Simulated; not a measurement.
## GaN (Fm-3m): heat capacity C_V against temperature, fitted and tested on a withheld row

System: GaN (Fm-3m), 1 Ga and 1 N in the cell. Cell as run: a = 2.956, b = 2.956, c = 2.956 Å, angles 60.0, 60.0, 60.0°, 2 atoms. From the study “GaN (Fm-3m): from the cell to its phonons”.

Method: DFT LDA, scalar-relativistic, plane waves, PAW. Settings shared by all rows: cutoff 420 eV, 16×16×16 k-mesh, 4×4×4 q-mesh, fixed occupations. Without the field, the optical modes at Γ form one degenerate level at 256 cm⁻¹. With the macroscopic field of the longitudinal modes the top of the zone-centre spectrum lies at 657 cm⁻¹, against 256 cm⁻¹ without it. These are harmonic frequencies at zero temperature: anharmonic shifts, linewidths and thermal expansion are left out.

Harmonic thermodynamic functions per atom, from the density of states. Interpolated from a 4×4×4 q mesh.

The table, with one value held back:

```tsv
temperature (K)	heat capacity C_V (J/mol-atom/K)
0	0.00
50	2.08
100	8.15
200	16.14
300	19.94
400	21.82
500	22.84
600	23.44
700	23.82
800	?
900	24.25
1000	24.38
```

**Question.** What heat capacity C_V should the row at temperature = 800 K hold? Fit a suitable law to the other rows.

**Law.** At high temperature the harmonic heat capacity approaches 3R as C_V = 3R (1 − Θ²/20T² + b/T⁴), a parabola in 1/T², with Θ the second-moment Debye temperature. Only rows above 0.85 × 3R are used. In symbols, C_V = c0 + c1 w + c2 w², w = 10⁴/T², with heat capacity C_V in J/mol-atom/K.

**Fit.** Least squares on 6 rows gives c0 = 24.9384, c1 = -57.1291 and c2 = 115.838.

```tsv
temperature (K)	w	computed	fit	computed − fit
400	0.0625	21.82	21.820	0.000
500	0.04	22.84	22.839	0.001
600	0.027778	23.44	23.441	-0.001
700	0.020408	23.82	23.821	-0.001
900	0.012346	24.25	24.251	-0.001
1000	0.01	24.38	24.379	0.001
```

The intercept, 24.94, stands against 3R = 24.94 J/(mol K). From the linear term, Θ = √(−20 × 10⁴ c1 / c0) = 677 K.

**Prediction.** At temperature = 800 K, w = 0.015625, so the law predicts 24.074 J/mol-atom/K. The computed value is 24.07 J/mol-atom/K, within one unit of its last digit of the prediction. The row lies between fitted rows, so this is an interpolation. The miss is of the size of the rounding of the printed values.

Cost of the run (DFPT phonons, LDA, GaN, 2 atoms, k-mesh 16×16×16, cutoff 420 eV, q-mesh 4×4×4): 5.8 min of wall time on 4 threads of Arm Neoverse N1, shared host.

[Logs are printed without paths, hosts, clocks, repeated set-up lines and the standing remarks that a program may print on its own settings, such as how far it seeks lower states.]

[Hosts, paths, dates, database ids (printed as entryN), source tags and the programs' standing remarks are cut or masked in the printed files.]
